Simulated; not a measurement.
**BiAs (model structure) sheet: optical absorption**

Wanted: the polarisability per area and the absorbance of a BiAs (model structure) sheet. The cell was made here by substitution or stacking, whether or not such a phase is known.

Main program and level: unnamed code; DFT, PBE, plane-wave PAW, default files, scalar-relativistic, independent-particle optical response without local fields.

### 1. Set-up

The cell holds 2 atoms: 1 Bi and 1 As. Cell: a = 4.193 Å, b = 4.193 Å, c = 26.672 Å, α = 90.0°, β = 90.0°, γ = 60.0°. All Sb replaced by Bi in a single layer of SbAs. Vacuum lies along c. The height across the vacuum is the one that the program set for its solve, not the one typed.

### 2. Relaxation

Spectra hang on bond lengths, so the cell is first brought to its minimum.

This step: DFT, PBE, plane-wave PAW, default files, scalar-relativistic, relaxation.

input.yaml reads:

```yaml
crystal:
  lattice:
    - [4.19306378, 0.0, 0.0]
    - [2.09653189, 3.63129976, 0.0]
    - [0.0, 0.0, 17.39222307]
  atoms:
    - { symbol: Bi, position: [0.66666667, 0.66666667, 0.54128088] }
    - { symbol: As, position: [0.0, 0.0, 0.45871912] }
  periodic: [true, true, false]
kpoints:
  mp_grid: { grid: [7, 7, 1] }
scf:
  occupations: { method: fermi_dirac, width: 0.05 }
hamiltonian:
  xc: pbe
  pseudopotentials: { kind: paw }
output:
  forces: true
  stress: true
relax:
  f_tol: 0.02
  max_steps: 50
  cell: {}
```

Command:

```bash
$ dft run input.yaml --threads 4 --pin off --max-ram 8192MiB --backend cpu --events-out ev --progress --plain --runs-dir out
```

Numbers of over 12 decimals in the logs are rounded to 6 here.

What it wrote:

```text
Warning: crystal.periodic: the lattice vector that does not repeat stood 0.000° off the slab's normal, 17.392 Å along it as the deck builds it. The run solves the slab on a vector along the normal, 26.672 Å long, with every atom where it was (on the deck's vector they left 15.96 Å outside them, and the widest stretch free of ions among them is 1.44 Å). A fractional position that the run reports is one of the run's ce [...]
crystal.periodic: the lattice vector that does not repeat stood 0.000° off the slab's normal, 17.392 Å along it as the deck builds it. The run solves the slab on a vector along the normal, 26.672 Å long, with every atom where it was (on the deck's vector they left 15.96 Å outside them, and the widest stretch free of ions among them is 1.44 Å). A fractional position that the run reports is one of the run's cell, which [...]
Engine: dft, x86_64-unknown-linux-gnu
Pseudopotentials: kind: paw
Pseudopotential: Bi, paw, valence charge 15, recommended cutoff 420 eV (normal), Bi.paw
Pseudopotential: As, paw, valence charge 15, recommended cutoff 420 eV (normal), As.paw
Functional definition: PBE
  parameter kappa = 0.804
  parameter beta = 0.066725
  exchange = pbe_x(kappa = kappa, mu = beta*pi^2/3)
  correlation = pbe_c(beta = beta)
Crystal: 2 atoms, lattice volume = 406.113 Å³
Basis set: ecut = 420 eV, 7823 PW (Γ), exchange–correlation on 60×60×360 points (8 copies of the dense FFT grid, shifted against one another)
Bands: 19, of which v1, the nominal top of the filled ones, is band 15 counted from 1 (14 counted from 0)
Symmetry: 6 space group operations
Space group: P3m1 (ITA 156), of the structure as read, at distance tolerance 7.4e-5 Å
k-points: 8 of 49 (time reversal used)
Non-local potential: Bi, projectors of the file, l = 0: 2, l = 1: 2, l = 2: 2, l = 3: 2
Non-local potential: As, projectors of the file, l = 0: 2, l = 1: 2, l = 2: 3, l = 3: 1
PAW form: soft (Blöchl's): semilocal exchange-correlation on the pseudo side does not see the compensation charge
PAW one-centre angular grid: Bi, 590 points (default); XC on 64 Gauss nodes
PAW one-centre angular grid: As, 590 points (default); XC on 64 Gauss nodes
Initial density: superposition of atomic densities (neutral atoms: chi_scale 0, normalization atom), corrected by the library's trained network
Initial wavefunctions: pseudopotential atomic-orbital guess
Functional: x = pbe(κ = 0.804, μ = 0.219515), c = pbe(β = 0.066725)
SCF iter   1: F=—  HF=-17252.400316 eV  |F-HF|=—  |Δ(HF+E_count)|=         —  Δρ=9.88e-4  dr2=1.20e-2  ethr=1.77e-3  ⟨swp⟩=11.0  Hψ=1109  notcnv=0
preconditioner: auto → Resta (q_TF=auto, 1.767 Å⁻¹)  ε∞=1.5  [insulator: Δε(μ)=0.521 eV  Ē_g=8.348 eV  σ=0.050 eV  W_gap=0.98  n_scr=32 (ndim 8)  ℏωp=5.8 eV  f_vac=0.789  D(μ)=0.02/eV (n_scr^D=0)  ε∞_Penn≈1.5  vacuum switching on, ρ_ref=5.1e-3 e/Å³]
SCF iter   2: F=—  HF=-17252.403065 eV  |F-HF|=—  |Δ(HF+E_count)|=   2.75e-3  Δρ=8.81e-4  dr2=3.27e-2  ethr=4.01e-5  ⟨swp⟩=4.0  Hψ=398  notcnv=0
SCF iter   3: F=—  HF=-17252.400107 eV  |F-HF|=—  |Δ(HF+E_count)|=   2.96e-3  Δρ=4.05e-4  dr2=4.14e-3  ethr=4.01e-5  ⟨swp⟩=2.4  Hψ=207  notcnv=0
SCF iter   4: F=—  HF=-17252.400075 eV  |F-HF|=—  |Δ(HF+E_count)|=   3.12e-5  Δρ=1.48e-4  dr2=3.10e-4  ethr=1.38e-5  ⟨swp⟩=2.2  Hψ=194  notcnv=0
SCF iter   5: F=—  HF=-17252.400183 eV  |F-HF|=—  |Δ(HF+E_count)|=   1.07e-4  Δρ=3.25e-5  dr2=7.47e-6  ethr=1.03e-6  ⟨swp⟩=2.9  Hψ=237  notcnv=0
SCF iter   6: F=—  HF=-17252.400095 eV  |F-HF|=—  |Δ(HF+E_count)|=   8.76e-5  Δρ=1.14e-5  dr2=6.80e-7  ethr=2.49e-8  ⟨swp⟩=3.8  Hψ=275  notcnv=0
SCF iter   7: F=-17252.400096 eV  HF=-17252.400096 eV  |F-HF|=2.85e-9  |Δ(HF+E_count)|=   5.45e-7  Δρ=2.56e-6  dr2=2.68e-8  ethr=3.33e-10  ⟨swp⟩=7.9  Hψ=737  notcnv=0
SCF 1 converged in 7 iterations: F = -17252.400096 eV  dr2 = 2.68e-8
  greatest PAW one-centre occupation: 0.999 electrons in one spin orbital (limit 2), on the As atom at site 1 (counted from 0), in its partial waves of l = 2
relax step   1: F+E_penalty+E_count = -17252.40009553 eV  Δ(F+E_penalty+E_count) = +0.000e0 eV  max|allowed force component| = 3.752e-1 eV/Å  Δτ_max = 0.0000 Å  P = -1.386 N/m  Ω = 406.113 Å³  fix = [c, alpha, beta]  reactions: c +0.000 N/m  (7 SCF iters, dr2 threshold 1.00e-7 eV, accepted)
Crystal: 2 atoms, lattice volume = 382.028 Å³
Basis set: ecut = 420 eV, 7421 PW (Γ), exchange–correlation on 60×60×360 points (8 copies of the dense FFT grid, shifted against one another)
Initial density: handed on by an earlier stage of this run
Initial wavefunctions: those handed on with the density
iter 1 solved again at ethr=1.59e-4 eV; its pass at ethr=3.10e-3 eV (dr2=4.76e-2 eV) is discarded
SCF iter   1: F=—  HF=-17252.399306 eV  |F-HF|=—  |Δ(HF+E_count)|=         —  Δρ=2.91e-3  dr2=4.88e-2  ethr=1.59e-4  ⟨swp⟩=2.1  Hψ=1215  notcnv=0
preconditioner: auto → Resta (q_TF=auto, 1.785 Å⁻¹)  ε∞=1.5  [insulator: Δε(μ)=0.959 eV  Ē_g=8.218 eV  σ=0.050 eV  W_gap=1.00  n_scr=20 (ndim 8)  ℏωp=6.0 eV  f_vac=0.776  D(μ)=0.00/eV (n_scr^D=0)  ε∞_Penn≈1.5  vacuum switching on, ρ_ref=4.9e-3 e/Å³]
SCF iter   2: F=—  HF=-17252.384609 eV  |F-HF|=—  |Δ(HF+E_count)|=   1.47e-2  Δρ=1.36e-3  dr2=4.60e-3  ethr=1.59e-4  ⟨swp⟩=3.5  Hψ=295  notcnv=0
SCF iter   3: F=—  HF=-17252.384134 eV  |F-HF|=—  |Δ(HF+E_count)|=   4.76e-4  Δρ=5.30e-4  dr2=2.65e-3  ethr=1.53e-5  ⟨swp⟩=2.8  Hψ=255  notcnv=0
SCF iter   4: F=—  HF=-17252.385341 eV  |F-HF|=—  |Δ(HF+E_count)|=   1.21e-3  Δρ=5.92e-4  dr2=1.53e-2  ethr=8.82e-6  ⟨swp⟩=2.8  Hψ=265  notcnv=0  recentre
SCF iter   5: F=—  HF=-17252.383940 eV  |F-HF|=—  |Δ(HF+E_count)|=   1.40e-3  Δρ=8.80e-5  dr2=2.50e-5  ethr=8.82e-6  ⟨swp⟩=2.4  Hψ=195  notcnv=0
SCF iter   6: F=—  HF=-17252.383849 eV  |F-HF|=—  |Δ(HF+E_count)|=   9.03e-5  Δρ=1.54e-5  dr2=1.68e-6  ethr=8.34e-8  ⟨swp⟩=3.9  Hψ=324  notcnv=0
SCF iter   7: F=-17252.383850 eV  HF=-17252.383850 eV  |F-HF|=1.94e-8  |Δ(HF+E_count)|=   2.50e-7  Δρ=4.93e-6  dr2=1.06e-7  ethr=6.67e-10  ⟨swp⟩=5.1  Hψ=805  notcnv=0
SCF 2 converged in 7 iterations: F = -17252.383850 eV  dr2 = 1.06e-7
relax step   2: F+E_penalty+E_count = -17252.38384959 eV  Δ(F+E_penalty+E_count) = +1.625e-2 eV  max|allowed force component| = 1.217e0 eV/Å  Δτ_max = 0.1185 Å  P = -1.488 N/m  Ω = 382.028 Å³  energy of the carried Pulay correction = +6.078e-4 eV  fix = [c, alpha, beta]  (7 SCF iters, dr2 threshold 2.00e-7 eV, rejected (line search))
Crystal: 2 atoms, lattice volume = 394.312 Å³
Basis set: ecut = 420 eV, 7601 PW (Γ), exchange–correlation on 60×60×360 points (8 copies of the dense FFT grid, shifted against one another)
iter 1 solved again at ethr=7.56e-5 eV; its pass at ethr=3.10e-3 eV (dr2=2.27e-2 eV) is discarded
SCF iter   1: F=—  HF=-17252.456741 eV  |F-HF|=—  |Δ(HF+E_count)|=         —  Δρ=1.98e-3  dr2=2.29e-2  ethr=7.56e-5  ⟨swp⟩=2.1  Hψ=1174  notcnv=0
preconditioner: auto → Resta (q_TF=auto, 1.776 Å⁻¹)  ε∞=1.5  [insulator: Δε(μ)=0.939 eV  Ē_g=8.334 eV  σ=0.050 eV  W_gap=1.00  n_scr=32 (ndim 8)  ℏωp=5.9 eV  f_vac=0.786  D(μ)=0.00/eV (n_scr^D=0)  ε∞_Penn≈1.5  vacuum switching on, ρ_ref=5.0e-3 e/Å³]
SCF iter   2: F=—  HF=-17252.449424 eV  |F-HF|=—  |Δ(HF+E_count)|=   7.32e-3  Δρ=9.32e-4  dr2=2.24e-3  ethr=7.56e-5  ⟨swp⟩=3.2  Hψ=292  notcnv=0
SCF iter   3: F=—  HF=-17252.448994 eV  |F-HF|=—  |Δ(HF+E_count)|=   4.30e-4  Δρ=3.12e-4  dr2=6.64e-4  ethr=7.48e-6  ⟨swp⟩=2.8  Hψ=243  notcnv=0
SCF iter   4: F=—  HF=-17252.449330 eV  |F-HF|=—  |Δ(HF+E_count)|=   3.36e-4  Δρ=3.05e-4  dr2=3.79e-3  ethr=2.21e-6  ⟨swp⟩=3.1  Hψ=266  notcnv=0  recentre
SCF iter   5: F=—  HF=-17252.448938 eV  |F-HF|=—  |Δ(HF+E_count)|=   3.92e-4  Δρ=1.04e-4  dr2=7.67e-5  ethr=2.21e-6  ⟨swp⟩=2.6  Hψ=218  notcnv=0
SCF iter   6: F=—  HF=-17252.448929 eV  |F-HF|=—  |Δ(HF+E_count)|=   8.84e-6  Δρ=1.83e-5  dr2=2.12e-6  ethr=2.56e-7  ⟨swp⟩=2.0  Hψ=182  notcnv=0
SCF iter   7: F=—  HF=-17252.448838 eV  |F-HF|=—  |Δ(HF+E_count)|=   9.12e-5  Δρ=3.44e-6  dr2=5.27e-8  ethr=7.08e-9  ⟨swp⟩=3.0  Hψ=259  notcnv=0
SCF iter   8: F=—  HF=-17252.448838 eV  |F-HF|=—  |Δ(HF+E_count)|=   4.28e-8  Δρ=8.44e-7  dr2=1.28e-8  ethr=1.76e-10  ⟨swp⟩=3.2  Hψ=308  notcnv=0
SCF iter   9: F=—  HF=-17252.448838 eV  |F-HF|=—  |Δ(HF+E_count)|=   1.98e-9  Δρ=2.53e-7  dr2=9.65e-10  ethr=4.28e-11  ⟨swp⟩=3.0  Hψ=295  notcnv=0
SCF iter  10: F=—  HF=-17252.448838 eV  |F-HF|=—  |Δ(HF+E_count)|=  3.27e-11  Δρ=7.30e-8  dr2=3.13e-11  ethr=3.22e-12  ⟨swp⟩=3.0  Hψ=274  notcnv=0
SCF iter  11: F=-17252.448838 eV  HF=-17252.448838 eV  |F-HF|=3.64e-12  |Δ(HF+E_count)|=  2.91e-11  Δρ=1.94e-8  dr2=1.84e-12  ethr=1.00e-12  ⟨swp⟩=9.0  Hψ=865  notcnv=0
SCF 3 converged in 11 iterations: F = -17252.448838 eV  dr2 = 1.84e-12
relax step   3: F+E_penalty+E_count = -17252.44883824 eV  Δ(F+E_penalty+E_count) = -4.874e-2 eV  max|allowed force component| = 7.977e-2 eV/Å  Δτ_max = 0.0380 Å  P = -1.278 N/m  Ω = 394.312 Å³  energy of the carried Pulay correction = +2.932e-4 eV  fix = [c, alpha, beta]  reactions: c -0.000 N/m  (11 SCF iters, accepted)
[...]
relax step   4: F+E_penalty+E_count = -17252.47284133 eV  Δ(F+E_penalty+E_count) = -2.400e-2 eV  max|allowed force component| = 1.319e-1 eV/Å  Δτ_max = 0.0124 Å  P = -0.839 N/m  Ω = 383.725 Å³  energy of the carried Pulay correction = +5.638e-4 eV  fix = [c, alpha, beta]  reactions: c -0.000 N/m  (7 SCF iters, dr2 threshold 2.00e-7 eV, accepted)
[...]
relax step   5: F+E_penalty+E_count = -17252.48632195 eV  Δ(F+E_penalty+E_count) = -1.348e-2 eV  max|allowed force component| = 4.525e-2 eV/Å  Δτ_max = 0.0093 Å  P = +0.042 N/m  Ω = 368.504 Å³  energy of the carried Pulay correction = +9.657e-4 eV  fix = [c, alpha, beta]  reactions: c +0.000 N/m  (6 SCF iters, dr2 threshold 2.00e-7 eV, accepted)
[...]
relax step   6: F+E_penalty+E_count = -17252.48652130 eV  Δ(F+E_penalty+E_count) = -1.994e-4 eV  max|allowed force component| = 1.313e-3 eV/Å  Δτ_max = 0.0037 Å  P = +0.006 N/m  Ω = 369.767 Å³  energy of the carried Pulay correction = +9.317e-4 eV  fix = [c, alpha, beta]  reactions: c +0.000 N/m  (6 SCF iters, dr2 threshold 1.28e-7 eV, accepted)
Basis set: ecut = 420 eV, 7289 PW (Γ), exchange–correlation on 54×54×360 points (8 copies of the dense FFT grid, shifted against one another)
Initial wavefunctions: pseudopotential atomic-orbital guess (no wavefunctions were taken with the density)
iter 1 solved again at ethr=5.36e-7 eV; its pass at ethr=3.10e-3 eV (dr2=1.61e-4 eV) is discarded
SCF iter   1: F=—  HF=-17252.485609 eV  |F-HF|=—  |Δ(HF+E_count)|=         —  Δρ=4.07e-5  dr2=1.20e-6  ethr=5.36e-7  ⟨swp⟩=6.0  Hψ=1704  notcnv=0
preconditioner: auto → none  [insulator: Δε(μ)=1.075 eV  Ē_g=8.549 eV  σ=0.050 eV  W_gap=1.00  n_scr=14 (ndim 8)  ℏωp=6.1 eV  f_vac=0.782  D(μ)=0.00/eV (n_scr^D=0)  ε∞_Penn≈1.5]
SCF iter   2: F=—  HF=-17252.485622 eV  |F-HF|=—  |Δ(HF+E_count)|=   1.31e-5  Δρ=1.98e-5  dr2=2.70e-7  ethr=3.99e-9  ⟨swp⟩=3.2  Hψ=330  notcnv=0
SCF iter   3: F=—  HF=-17252.485622 eV  |F-HF|=—  |Δ(HF+E_count)|=   3.17e-7  Δρ=4.80e-6  dr2=2.15e-8  ethr=9.00e-10  ⟨swp⟩=3.0  Hψ=257  notcnv=0
SCF iter   4: F=—  HF=-17252.485622 eV  |F-HF|=—  |Δ(HF+E_count)|=   4.74e-8  Δρ=2.33e-6  dr2=2.13e-7  ethr=7.18e-11  ⟨swp⟩=3.0  Hψ=287  notcnv=0
SCF iter   5: F=—  HF=-17252.485622 eV  |F-HF|=—  |Δ(HF+E_count)|=   2.08e-8  Δρ=5.98e-7  dr2=8.51e-9  ethr=7.18e-11  ⟨swp⟩=2.9  Hψ=247  notcnv=0
SCF iter   6: F=—  HF=-17252.485622 eV  |F-HF|=—  |Δ(HF+E_count)|=  7.35e-10  Δρ=1.79e-7  dr2=8.88e-11  ethr=2.84e-11  ⟨swp⟩=2.1  Hψ=174  notcnv=0
SCF iter   7: F=-17252.485622 eV  HF=-17252.485622 eV  |F-HF|=3.27e-11  |Δ(HF+E_count)|=  8.00e-11  Δρ=3.43e-8  dr2=3.50e-12  ethr=1.00e-12  ⟨swp⟩=11.2  Hψ=1058  notcnv=0
SCF 7 converged in 7 iterations: F = -17252.485622 eV  dr2 = 3.50e-12
relax step   7: F+E_penalty+E_count = -17252.48562202 eV  Δ(F+E_penalty+E_count) = +8.993e-4 eV  max|allowed force component| = 1.501e-3 eV/Å  Δτ_max = 0.0000 Å  P = +0.005 N/m  Ω = 369.767 Å³  fix = [c, alpha, beta]  reactions: c +0.000 N/m  stress off target by 4.71e-3 N/m on what of the cell is left free  SCF on the basis re-selected at this cell (its energy is not comparable with the rows above)  (7 SCF iters)
basis re-selected at this cell: Δ(F+E_penalty+E_count) = +8.993e-4 eV, ΔP = -0.001 N/m vs the last step (what re-selecting the basis moved, of the pressure what is left beyond the Pulay correction that the steps carried, after the strain that the cell walked since its last selection, with what the two solves' SCF thresholds leave and, on support functions, any second-order correction that the steps lacked; it is no measure of the basis error at this ecutwfc). The dense FFT grid was sized anew with the basis: this SCF ran on 27×27×180 points, the steps before it on 30×30×180, so part of this shift can come from that change (see relax.cell in the input reference). [rest of the remark cut]
SCF converged after 7 iterations
Free energy (F): -17252.485622 eV
Harris-Foulkes:  -17252.485622 eV  (|F-HF|=3.27e-11)
Internal energy: -17252.485621 eV  (E = F + TS)
E sigma→0 (E₀):  -17252.485621 eV
Entropy (-TS):   -0.000001 eV (-0.001 meV/atom)
Fermi energy:    -4.261103 eV
--- Per-component energies (eV) ---
  E_band       = -766.581360
  E_kinetic    = 403.837147
  E_local      = -36386.193504  (includes V_loc(G=0)·N_el)
  E_nonlocal   = -111.299309
  E_hartree    = 17800.912883
  E_xc         = -229.202932
  E_vxc        = -221.623021  (∫ρ·V_xc dr)
  E_paw        = -12497.886899  (= ΣΔE_a)
  E_vpaw       = -53.128013  (= ΣTr[D̂ρ^β])
  E_aug_tail   = -0.000439  (compensation charges beyond the density's cutoff)
  E_ewald      = 13767.347432
  E_smearing   = -0.000001  (= −TS)
  E_closure    = 0.000000  (closes the sum)
  Σ components = -17252.485622   (vs F -17252.485622, Δ=0.00e0)
--- Forces (eV/Å), atoms counted from 1 ---
  atom   1  Bi    -0.00000000    -0.00000000     0.00150132
  atom   2  As     0.00000000     0.00000000    -0.00150159
  max |Σ_I F_I| component: 2.61e-7 eV/Å
--- 2D stress c σ (N/m, compression-positive) ---
        0.004711      -0.000000      -0.000000
       -0.000000       0.004711       0.000000
       -0.000000       0.000000       0.000000
  P = ½ c Tr σ = 0.0047 N/m
--- Relaxed structure (6 steps of the walk, 5 accepted, 1 SCFs on fresh bases) ---
  F+E_penalty+E_count = -17252.48562202 eV   max|allowed force component| = 1.501e-3 eV/Å   (the final SCF, on the basis selected at the relaxed cell)
  cell:  # Å, volume = 369.7670 Å³
    - [4.001032, -1.421318870754934e-17, 0]
    - [2.000516, 3.464996, 0]
    - [0, 0, 26.671865]
  atoms:
    - { symbol: Bi, position: [0.666667, 0.666667, 0.355057] }
    - { symbol: As, position: [0, 1.6961740676972686e-17, 0.297024] }
```

The job ended after 13 s (4 threads of AMD EPYC 9R14 (Zen 4), shared host; peak memory 0.78 GiB; 27 s of CPU time).

With the open boundary the program solves in a cell lengthened to 26.7 Å along the normal; volumes below are of that cell.

Step by step:

```csv
step,energy less that of the first step (eV),largest force component (eV/Å),volume (Å³)
1,0.0000,0.3752,406.11
2,0.0162,1.2175,382.03
3,-0.0487,0.0798,394.31
4,-0.0727,0.1319,383.73
5,-0.0862,0.0452,368.50
6,-0.0864,0.0013,369.77
7*,-0.0855,0.0015,369.77
```

Relaxation steps marked * repeat the geometry before them on a plane-wave basis chosen anew for their cell, so energy and pressure can jump there. Relaxation step 2 was tried and not accepted.

Forces are held to the 6 operations that the run works with; a distortion that breaks them can't arise in this run.

```csv
cell as run,before,after,change
a (Å),4.193,4.001,-4.6 %
b (Å),4.193,4.001,-4.6 %
```

The atoms that moved most (Å, along periodic axes as changes of fractional coordinates times the final cell, across vacuum about the mean position):

```csv
atom,dx,dy,dz,length
Bi1,0.000,0.000,0.056,0.056
As2,0.000,0.000,-0.056,0.056
```

Final coordinates:

```xyz
2
Lattice="4.0010 0.0000 0.0000 2.0005 3.4650 0.0000 0.0000 0.0000 26.6719" Properties=species:S:1:pos:R:3
Bi    4.0010    2.3100    9.4700
As    0.0000    0.0000    7.9222
```

The relaxation ends with a largest force component of 0.0015 eV/Å.

[end of part 1 of 2]

[Logs are printed without paths, hosts, clocks, repeated set-up lines and the standing remarks that a program may print on its own settings, such as how far it seeks lower states.]

[Hosts, paths, dates, database ids (printed as entryN), source tags and the programs' standing remarks are cut or masked in the printed files.]
